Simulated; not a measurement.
**Magnetic state of EuSn3 from several starts**

A self-consistent run ends on one state, which hangs on the start. Several orders of EuSn3 are therefore started and their energies compared.

Method: LDA with U = 6 eV on Eu f; plane-wave spin-polarised DFT, collinear, default PAW files, self-consistent single point.

In doubt: couplings from runs with rigid moments are approximate, which bears on exchange couplings and what follows from them.

## 1. The structure

Symmetry: Pm-3m, No. 221, cubic system. The conventional cell has a = 4.764 Å, b = 4.764 Å, c = 4.764 Å, α = 90.00°, β = 90.00°, γ = 90.00°. Eu has 12 Sn at 3.37 Å nearest. Nearest to Sn lie 4 Eu at 3.37 Å and 8 Sn at 3.37 Å. Farther neighbours are not listed.

## 2. Run 1 (ferro +)

The density is converged from the given moments; the state reached depends on that start.

All moments start parallel, the simplest order.

input.yaml

```yaml
crystal:
  lattice:
    - [4.7644144033, 0.0, 0.0]
    - [0.0, 4.7644144033, 0.0]
    - [0.0, 0.0, 4.7644144033]
  atoms:
    - { symbol: Eu, position: [0.0, 0.0, 0.0], spin: 7.0 }
    - { symbol: Sn, position: [0.0, 0.5, 0.5] }
    - { symbol: Sn, position: [0.5, 0.5, 0.0] }
    - { symbol: Sn, position: [0.5, 0.0, 0.5] }
magnetization:
  spin_polarized: true
kpoints:
  mp_grid: { grid: [8, 8, 8] }
hamiltonian:
  xc: lda
  hubbard:
    sites: [{ species: Eu, l: f, u_eff: 6.0 }]
    projectors: ortho-atomic
scf:
  occupations: { method: fermi_dirac, width: 0.1 }
  lower_state_search: "off"
checkpoint:
  write: ground.run
  compress: false
  write_wavefunctions: false
  write_every: 100000
```

On the command line:

```console
$ dft run input.yaml --threads 4 --pin off --max-ram 8192MiB --backend cpu --events-out ev --progress --plain --runs-dir out
```

Numbers of over 12 decimals in the logs are rounded to 6 here.

The log of the run:

```text
Engine: dft, aarch64-unknown-linux-gnu
Pseudopotentials: kind: paw
Pseudopotential: Eu, paw, valence charge 17, recommended cutoff 420 eV (normal), Eu.paw
Pseudopotential: Sn, paw, valence charge 14, recommended cutoff 420 eV (normal), Sn.paw
Functional definition: SPW92
  exchange = slater_x
  correlation = pw_c
Crystal: 4 atoms, lattice volume = 108.151 Å³
Basis set: ecut = 420 eV, 2103 PW (Γ)
Bands: 40, of which v1, the nominal top of the filled ones, is band 30 counted from 1 (29 counted from 0)
Symmetry: 48 space group operations
Space group: Pm-3m (ITA 221), of the structure as read, at distance tolerance 4.8e-5 Å
Magnetic group: BNS 221.92 (UNI 1594), of the structure as read, at distance tolerance 4.8e-5 Å
k-points: 35 of 512
Non-local potential: Eu, projectors of the file, l = 0: 3, l = 1: 2, l = 2: 2, l = 3: 3
Non-local potential: Sn, projectors of the file, l = 0: 2, l = 1: 2, l = 2: 2, l = 3: 2
PAW form: soft (Blöchl's): semilocal exchange-correlation on the pseudo side does not see the compensation charge
PAW frozen core: Eu, regenerated for the run's functional, and the local potential with it (the file was generated under x = pbe(κ = 0.804, μ = 0.219515), c = pbe(β = 0.066725))
PAW frozen core: Sn, regenerated for the run's functional, and the local potential with it (the file was generated under x = pbe(κ = 0.804, μ = 0.219515), c = pbe(β = 0.066725))
PAW one-centre angular grid: Eu, 590 points (default); XC on 64 Gauss nodes
PAW one-centre angular grid: Sn, 590 points (default); XC on 64 Gauss nodes
Initial density: superposition of atomic densities (chi_scale 0.1, normalization cell)
Starting moments: Σ|m| = 7 μB on 1 of 4 sites
Initial wavefunctions: pseudopotential atomic-orbital guess
Functional: x = slater, c = lda
SCF iter   1: F=—  HF=-26205.019592 eV  |F-HF|=—  |Δ(HF+E_count)|=         —  Δρ=1.99e-1 (↑1.99e-1 ↓1.49e-1)  dr2=4.36e0  dr2_m=2.98e1  M=7.338 μB ∫|m|=7.474 μB  β_m=1.00  ethr=3.10e-3  ⟨swp⟩=6.3  Hψ=11484  notcnv=0
preconditioner: auto → Kerker (q_TF=auto, 2.466 Å⁻¹)  [metal: Δε(μ)=0.015 eV  Ē_g=17.354 eV  σ=0.100 eV  W_gap=0.04  n_scr=26 (ndim 8)  ℏωp=27.0 eV  f_vac=0.000  D(μ)=1.59/eV (n_scr^D=6)]
spin=Collinear: Kerker preconditioning applied to the charge; magnetization (m = ρ↑ − ρ↓) channel mixes plain (no charge-response kernel on spin).
SCF iter   2: F=—  HF=-26198.613228 eV  |F-HF|=—  |Δ(HF+E_count)|=    6.41e0  Δρ=3.49e-2 (↑3.49e-2 ↓1.33e-2)  dr2=1.41e0  dr2_m=4.97e-1  M=7.126 μB ∫|m|=7.266 μB  β_m=1.00  ethr=3.10e-3  ⟨swp⟩=3.1  Hψ=7238  notcnv=0  defer=212
SCF iter   3: F=—  HF=-26200.637245 eV  |F-HF|=—  |Δ(HF+E_count)|=    2.02e0  Δρ=5.91e-3 (↑5.91e-3 ↓3.70e-3)  dr2=2.33e-1  dr2_m=3.89e-3  M=7.049 μB ∫|m|=7.160 μB  β_m=1.00  ethr=2.40e-3  ⟨swp⟩=3.5  Hψ=4909  notcnv=0  defer=214
SCF iter   4: F=—  HF=-26203.386940 eV  |F-HF|=—  |Δ(HF+E_count)|=    2.75e0  Δρ=3.06e-3 (↑3.06e-3 ↓2.24e-3)  dr2=1.01e-2  dr2_m=4.79e-3  M=7.029 μB ∫|m|=7.123 μB  β_m=0.30  ethr=3.96e-4  ⟨swp⟩=3.4  Hψ=5975  notcnv=0  defer=215
SCF iter   5: F=—  HF=-26204.961034 eV  |F-HF|=—  |Δ(HF+E_count)|=    1.57e0  Δρ=3.17e-3 (↑2.74e-3 ↓3.17e-3)  dr2=3.31e-3  dr2_m=7.60e-3  M=7.025 μB ∫|m|=7.114 μB  β_m=0.30  ethr=1.71e-5  ⟨swp⟩=2.6  Hψ=6323  notcnv=0  defer=208
Mixer restart at iter 5: flushing history
spin-set hold released at iteration 5 (site moments contracting): the magnetisation degrees of freedom join the quasi-Newton model from the next iteration; the mixer history was flushed
SCF iter   6: F=—  HF=-26205.558206 eV  |F-HF|=—  |Δ(HF+E_count)|=   5.97e-1  Δρ=3.14e-3 (↑2.96e-3 ↓3.14e-3)  dr2=1.87e-3  dr2_m=8.57e-3  M=7.022 μB ∫|m|=7.108 μB  β_m=0.63  ethr=5.61e-6  ⟨swp⟩=2.3  Hψ=5087  notcnv=0  defer=208
SCF iter   7: F=—  HF=-26206.057763 eV  |F-HF|=—  |Δ(HF+E_count)|=   5.00e-1  Δρ=1.36e-3 (↑1.36e-3 ↓8.97e-4)  dr2=4.28e-4  dr2_m=1.21e-3  M=7.019 μB ∫|m|=7.099 μB  β_m=0.80  ethr=3.17e-6  ⟨swp⟩=3.0  Hψ=6986  notcnv=0  defer=208
SCF iter   8: F=—  HF=-26206.058854 eV  |F-HF|=—  |Δ(HF+E_count)|=   1.09e-3  Δρ=3.16e-4 (↑3.16e-4 ↓1.83e-4)  dr2=8.48e-5  dr2_m=5.17e-5  M=7.020 μB ∫|m|=7.101 μB  β_m=0.90  ethr=7.26e-7  ⟨swp⟩=2.1  Hψ=4298  notcnv=0  defer=205
SCF iter   9: F=—  HF=-26206.058856 eV  |F-HF|=—  |Δ(HF+E_count)|=   2.70e-6  Δρ=1.72e-4 (↑1.72e-4 ↓3.76e-5)  dr2=4.33e-5  dr2_m=6.22e-6  M=7.022 μB ∫|m|=7.102 μB  β_m=0.82  ethr=1.44e-7  ⟨swp⟩=2.1  Hψ=4795  notcnv=0  defer=205
SCF iter  10: F=—  HF=-26206.058849 eV  |F-HF|=—  |Δ(HF+E_count)|=   7.64e-6  Δρ=2.92e-5 (↑2.92e-5 ↓2.60e-5)  dr2=7.75e-6  dr2_m=9.20e-8  M=7.021 μB ∫|m|=7.101 μB  β_m=0.91  ethr=7.34e-8  ⟨swp⟩=2.0  Hψ=3702  notcnv=0  defer=205
SCF iter  11: F=—  HF=-26206.058847 eV  |F-HF|=—  |Δ(HF+E_count)|=   2.06e-6  Δρ=2.02e-5 (↑2.02e-5 ↓1.01e-5)  dr2=1.42e-6  dr2_m=6.80e-8  M=7.021 μB ∫|m|=7.102 μB  β_m=0.91  ethr=1.31e-8  ⟨swp⟩=2.0  Hψ=3150  notcnv=0  defer=205
SCF iter  12: F=—  HF=-26206.058846 eV  |F-HF|=—  |Δ(HF+E_count)|=   2.92e-7  Δρ=5.99e-6 (↑5.99e-6 ↓3.40e-6)  dr2=1.41e-7  dr2_m=3.81e-9  M=7.021 μB ∫|m|=7.102 μB  β_m=0.95  ethr=2.40e-9  ⟨swp⟩=2.0  Hψ=3120  notcnv=0  defer=205
SCF iter  13: F=-26206.058846 eV  HF=-26206.058846 eV  |F-HF|=7.42e-10  |Δ(HF+E_count)|=   3.73e-8  Δρ=4.16e-7 (↑4.16e-7 ↓3.81e-7)  dr2=1.40e-9  dr2_m=1.21e-11  M=7.021 μB ∫|m|=7.102 μB  ethr=1.69e-10  ⟨swp⟩=9.9  Hψ=11177  notcnv=0
SCF 1 converged in 13 iterations: F = -26206.058846 eV  dr2 = 1.40e-9
  greatest PAW one-centre occupation: 1.000 electrons in one spin orbital (limit 2), on the Eu atom at site 0 (counted from 0), in its partial waves of l = 0
SCF converged after 13 iterations
Magnetization: 7.0212 μB (33.0106 up, 25.9894 down)
Absolute magnetization: 7.0998 μB (∫|ρ↑−ρ↓|, with the PAW one-centre terms)
Spin contamination: 0.0619 ħ² per cell (⟨S²⟩ above its minimum at these occupations)
Per-site moments (μB) at R_I (Å): [(6.912525, 1.389692), (-0.00312119, 1.389692), (-0.00312119, 1.389692), (-0.00312119, 1.389692)]
Free energy (F): -26206.058846 eV
Harris-Foulkes:  -26206.058846 eV  (|F-HF|=7.42e-10)
Internal energy: -26206.012340 eV  (E = F + TS)
E sigma→0 (E₀):  -26206.035593 eV
Entropy (-TS):   -0.046506 eV (-11.626 meV/atom)
Fermi energy:    11.494200 eV
--- Per-component energies (eV) ---
  E_band       = -217.059808
  E_kinetic    = 916.195173
  E_local      = -4248.170360  (includes V_loc(G=0)·N_el)
  E_nonlocal   = 400.019570
  E_hartree    = 2263.825443
  E_xc         = -1314.157969
  E_vxc        = -500.029418  (∫ρ·V_xc dr)
  E_hubbard    = 0.257636  (on-site DFT+U / exact-exchange correction)
  E_vhub       = -20.281510  (the Hubbard potential's part of the band-sum identity)
  E_paw        = -18173.874046  (= ΣΔE_a)
  E_vpaw       = -1292.444298  (= ΣTr[D̂ρ^β])
  E_aug_tail   = -0.000001  (compensation charges beyond the density's cutoff)
  E_ewald      = -6052.517369
  E_core_change = 2.409583  (= ΣΔE_core)
  E_smearing   = -0.046506  (= −TS)
  E_closure    = -0.000000  (closes the sum)
  Σ components = -26206.058846   (vs F -26206.058846, Δ=0.00e0)
Occupation matrices written to <dir>
```

Run time: 5.8 s. Hardware: 4 threads of Arm Neoverse V2, shared host; peak memory 0.6 GiB; 21 s of CPU time.

In the SCF lines HF is the Harris–Foulkes energy and dr2 the Hartree energy of the density residual, in eV; the loop may stop once dr2 is under the threshold and the program's other checks hold. Hψ counts applications of the Hamiltonian.

Site moment by atom:

```
atom  site moment (μB)
 Eu1              6.91
 Sn2              0.00
 Sn3              0.00
 Sn4              0.00
```

The run ends ferromagnetic, with moments up to 6.91 μB.

## 3. Order 2, typed as antiferro q=(1/2,1/2,1/2) +−

Wavevectors q are in fractions of the reciprocal vectors of the first cell as typed.

Now an order with opposed moments, at the same cutoff and smearing.

This order needs a doubled cell of 8 atoms.

input.yaml, the sections that differ from step 2:

```yaml
crystal:
  lattice:
    - [9.5288288066, 0.0, 0.0]
    - [4.7644144033, 4.7644144033, 0.0]
    - [4.7644144033, 0.0, 4.7644144033]
  atoms:
    - { symbol: Eu, position: [0.0, 0.0, 0.0], spin: 7.0 }
    - { symbol: Eu, position: [0.5, 0.0, 0.0], spin: -7.0 }
    - { symbol: Sn, position: [0.5, 0.5, 0.5] }
    - { symbol: Sn, position: [0.0, 0.5, 0.5] }
    - { symbol: Sn, position: [0.0, 0.5, 0.0] }
    - { symbol: Sn, position: [0.5, 0.5, 0.0] }
    - { symbol: Sn, position: [0.0, 0.0, 0.5] }
    - { symbol: Sn, position: [0.5, 0.0, 0.5] }
kpoints:
  mp_grid: { grid: [4, 8, 8] }
# magnetization, hamiltonian, scf, checkpoint: as in step 2
```

The log of the run:

```text
[...]
Crystal: 8 atoms, lattice volume = 216.301 Å³
Basis set: ecut = 420 eV, 4279 PW (Γ)
Bands: 80, of which v1, the nominal top of the filled ones, is band 59 counted from 1 (58 counted from 0)
[... 1 set-up line as in the run before ...]
[...]
k-points: 19 of 256
[...]
Starting moments: Σ|m| = 14 μB on 2 of 8 sites
Starting magnetic order: antiferromagnet; a translation exchanges its spin sublattices: spin-degenerate at every k-point
[...]
SCF iter   1: F=—  HF=-52410.153842 eV  |F-HF|=—  |Δ(HF+E_count)|=         —  Δρ=1.76e-1 (↑1.76e-1 ↓1.76e-1)  dr2=8.80e0  dr2_m=5.96e1  M=0.000 μB ∫|m|=15.097 μB  β_m=1.00  ethr=3.10e-3  ⟨swp⟩=6.0  Hψ=6054  notcnv=0  defer=10
[...]
SCF iter  11: F=—  HF=-52412.101309 eV  |F-HF|=—  |Δ(HF+E_count)|=   2.34e-2  Δρ=2.18e-4 (↑2.18e-4 ↓2.18e-4)  dr2=7.21e-6  dr2_m=9.20e-5  M=0.000 μB ∫|m|=14.283 μB  β_m=0.30  ethr=7.79e-8  ⟨swp⟩=3.0  Hψ=3147  notcnv=0  defer=148
[...]
spin-set hold released at iteration 11 (settled: charge residual and site-moment steps within their bounds): the magnetisation degrees of freedom join the quasi-Newton model from the next iteration; the mixer history was flushed
SCF iter  12: F=—  HF=-52412.113223 eV  |F-HF|=—  |Δ(HF+E_count)|=   1.19e-2  Δρ=1.82e-4 (↑1.82e-4 ↓1.82e-4)  dr2=2.91e-5  dr2_m=5.82e-5  M=0.000 μB ∫|m|=14.284 μB  β_m=0.65  ethr=6.11e-9  ⟨swp⟩=3.1  Hψ=3859  notcnv=0  defer=162
[...]
SCF iter  16: F=-52412.125353 eV  HF=-52412.125353 eV  |F-HF|=9.08e-9  |Δ(HF+E_count)|=   8.97e-8  Δρ=1.16e-6 (↑1.16e-6 ↓1.16e-6)  dr2=1.37e-8  dr2_m=1.08e-9  M=0.000 μB ∫|m|=14.282 μB  ethr=8.47e-11  ⟨swp⟩=2.6  Hψ=5299  notcnv=0
SCF 1 converged in 16 iterations: F = -52412.125353 eV  dr2 = 1.37e-8
[...]
SCF converged after 16 iterations
Magnetization: 0.0000 μB (59.0000 up, 59.0000 down)
Absolute magnetization: 14.2840 μB (∫|ρ↑−ρ↓|, with the PAW one-centre terms)
[...]
Per-site moments (μB) at R_I (Å): [(6.924909, 1.389692), (-6.924909, 1.389692), (-2.538419867422662e-16, 1.389692), (2.538419867422662e-16, 1.389692), (4.862578946323519e-16, 1.389692), (-4.862578946323519e-16, 1.389692), (1.1394482574764059e-15, 1.389692), (-1.1394482574764059e-15, 1.389692)]
Free energy (F): -52412.125353 eV
[...]
Internal energy: -52412.032426 eV  (E = F + TS)
E sigma→0 (E₀):  -52412.078889 eV
Entropy (-TS):   -0.092927 eV (-11.616 meV/atom)
Fermi energy:    11.493894 eV
[...]
Occupation matrices written to <dir>
```

The job ended after 9.4 s (4 threads; peak memory 1.1 GiB).

Site moment by atom:

```
atom  site moment (μB)
 Eu1              6.92
 Eu2             -6.92
 Sn3              0.00
 Sn4              0.00
 Sn5              0.00
 Sn6              0.00
 Sn7              0.00
 Sn8              0.00
```

The run ends antiferromagnetic, with moments up to 6.92 μB, 0.958 meV an atom below the first run in free energy.

## 4. Start 3: antiferro q=(0,1/2,1/2) +−

A self-consistent run from these starting moments shows which magnetic state they lead to.

This order needs a doubled cell of 8 atoms.

This run holds the same structure in another cell (a 9.529 → 4.764 Å, b 6.738 → 9.529 Å, α 60.0 → 45.0°, β 45.0 → 90.0°, γ 45.0 → 90.0°).

input.yaml, the sections that differ from step 3:

```yaml
crystal:
  lattice:
    - [4.7644144033, 0.0, 0.0]
    - [0.0, 9.5288288066, 0.0]
    - [0.0, 4.7644144033, 4.7644144033]
  atoms:
    - { symbol: Eu, position: [0.0, 0.0, 0.0], spin: 7.0 }
    - { symbol: Eu, position: [0.0, 0.5, 0.0], spin: -7.0 }
    - { symbol: Sn, position: [0.0, 0.0, 0.5] }
    - { symbol: Sn, position: [0.0, 0.5, 0.5] }
    - { symbol: Sn, position: [0.5, 0.25, 0.0] }
    - { symbol: Sn, position: [0.5, 0.75, 0.0] }
    - { symbol: Sn, position: [0.5, 0.75, 0.5] }
    - { symbol: Sn, position: [0.5, 0.25, 0.5] }
kpoints:
  mp_grid: { grid: [8, 4, 8] }
# magnetization, hamiltonian, scf, checkpoint: as in step 3
```

The log of the run:

```text
[...]
Crystal: 8 atoms, lattice volume = 216.301 Å³
Basis set: ecut = 420 eV, 4199 PW (Γ)
Bands: 80, of which v1, the nominal top of the filled ones, is band 59 counted from 1 (58 counted from 0)
Symmetry: 16 space group operations
[...]
k-points: 45 of 256
[...]
Starting moments: Σ|m| = 14 μB on 2 of 8 sites
[...]
Free energy (F): -52412.137054 eV
[...]
Internal energy: -52412.045371 eV  (E = F + TS)
E sigma→0 (E₀):  -52412.091212 eV
Entropy (-TS):   -0.091683 eV (-11.460 meV/atom)
Fermi energy:    11.492832 eV
[...]
Occupation matrices written to <dir>
[key lines of the parts left out:]
SCF converged after 17 iterations
Magnetization: 0.0000 μB (59.0000 up, 59.0000 down)
```

The job ended after 24 s (4 threads; peak memory 1.6 GiB).

Site moment by atom:

```
atom  site moment (μB)
 Eu1              6.93
 Eu2             -6.93
 Sn3              0.00
 Sn4              0.00
 Sn5              0.00
 Sn6              0.00
 Sn7              0.00
 Sn8              0.00
```

The run ends antiferromagnetic, with moments up to 6.93 μB, 2.42 meV an atom below the first run in free energy.

## 5. Order 4, typed as antiferro q=(0,0,1/2) +−

This order needs a doubled cell of 8 atoms.

This run holds the same structure in another cell (b 9.529 → 4.764 Å, c 6.738 → 9.529 Å, α 45.0 → 90.0°).

input.yaml, the sections that differ from step 4:

```yaml
crystal:
  lattice:
    - [4.7644144033, 0.0, 0.0]
    - [0.0, 4.7644144033, 0.0]
    - [0.0, 0.0, 9.5288288066]
  atoms:
    - { symbol: Eu, position: [0.0, 0.0, 0.0], spin: 7.0 }
    - { symbol: Eu, position: [0.0, 0.0, 0.5], spin: -7.0 }
    - { symbol: Sn, position: [0.0, 0.5, 0.25] }
    - { symbol: Sn, position: [0.0, 0.5, 0.75] }
    - { symbol: Sn, position: [0.5, 0.5, 0.0] }
    - { symbol: Sn, position: [0.5, 0.5, 0.5] }
    - { symbol: Sn, position: [0.5, 0.0, 0.25] }
    - { symbol: Sn, position: [0.5, 0.0, 0.75] }
kpoints:
  mp_grid: { grid: [8, 8, 4] }
# magnetization, hamiltonian, scf, checkpoint: as in step 4
```

The log of the run:

```text
[...]
Crystal: 8 atoms, lattice volume = 216.301 Å³
Basis set: ecut = 420 eV, 4207 PW (Γ)
Bands: 80, of which v1, the nominal top of the filled ones, is band 59 counted from 1 (58 counted from 0)
[... 1 set-up line as in the run before ...]
[...]
k-points: 45 of 256
[...]
Starting moments: Σ|m| = 14 μB on 2 of 8 sites
[...]
Free energy (F): -52412.141977 eV
[...]
Internal energy: -52412.050145 eV  (E = F + TS)
E sigma→0 (E₀):  -52412.096061 eV
Entropy (-TS):   -0.091832 eV (-11.479 meV/atom)
Fermi energy:    11.492482 eV
[...]
Occupation matrices written to <dir>
[key lines of the parts left out:]
SCF converged after 16 iterations
Magnetization: 0.0000 μB (59.0000 up, 59.0000 down)
```

It took 20 s on 4 threads; peak memory 1.6 GiB; 78 s of CPU time.

The run ends antiferromagnetic, with moments up to 6.93 μB, 3.04 meV an atom below the first run in free energy.

## 6. Ranking

Lowest of the starts tried; no proof of the ground state. Ranking, by row:

```
                 typed order        final state  order kept  energy over the lowest (meV an atom)  energy (meV a magnetic atom)  largest moment (μB)  net moment (μB a cell)  atoms
    antiferro q=(0,0,1/2) +-  antiferromagnetic         yes                                     0                             0                6.934                       0      8
  antiferro q=(0,1/2,1/2) +-  antiferromagnetic         yes                                 0.615                         2.462                6.933                       0      8
antiferro q=(1/2,1/2,1/2) +-  antiferromagnetic         yes                                 2.078                         8.312                6.925                       0      8
                     ferro +      ferromagnetic         yes                                 3.036                         12.14                6.913                   7.021      4
```

## 7. Check by the couplings

Couplings from a run on the lowest state (rigid moments), the nearest shells, then any above a tenth of the largest J:

```
 pair  distance (Å)  mean J (meV)  range within the shell (meV)
Eu–Eu          4.76       -0.0195                         0.023
Eu–Eu          6.74        -0.507                         0.011
Eu–Eu          8.25        -0.161                             0
Eu–Eu          9.53       -0.0252                             0
```

With E = −Σ J e·e over ordered pairs, summed pair by pair out to 10.65 Å, the orders cost (meV a magnetic atom):

```
                 typed order  self-consistent  from the couplings
    antiferro q=(0,0,1/2) +-              0.0                 0.0
  antiferro q=(0,1/2,1/2) +-              2.5                 2.3
antiferro q=(1/2,1/2,1/2) +-              8.3                 7.5
                     ferro +             12.1                11.2
```

## 8. Outcome

```
lowest state found                : antiferromagnetic (typed antiferro q=(0,0,1/2) +−)
largest site moment in that state : 6.93 μB
net moment a cell in that state   : 0 μB
next state                        : antiferromagnetic, 2.46 meV a magnetic atom higher
```

What this shows: Of the runs that finished, the antiferromagnetic state from the start «antiferro q=(0,0,1/2) +−» lies lowest, with moments up to 6.93 μB, 2.5 meV a magnetic atom below the next, another antiferromagnetic state. The moments on Eu change by no more than 1 % between the orders, so they keep their size. The couplings rank the orders as the self-consistent runs do; the largest miss is 0.981 meV, on an order at 12.1 meV.

To bear in mind: Only free energies at a smearing of 0.1 eV are compared; with states at the Fermi level the differences shift at zero width. Only 4 distinct collinear end states were compared; further patterns, canted and longer-period orders are not in the ranking. The cell is a computed entry of a database, at its computed volume; whether it is the phase that this substance takes at low temperature was not checked, so the results belong to this structure alone. The program's own search for lower states was off in the run that this rests on. The 4f shell is half filled, so it carries no orbital moment to first order.

[Logs and program files are shortened in this print: banners, set-up blocks, solver, clock and traceback lines can be left out without a mark of their own.]

[Logs are printed without paths, hosts, clocks, repeated set-up lines and the standing remarks that a program may print on its own settings, such as how far it seeks lower states.]

[Hosts, paths, dates, database ids (printed as entryN), source tags and the programs' standing remarks are cut or masked in the printed files.]

[Where a cell is said to come from a database of computed structures, the database is the Materials Project.]
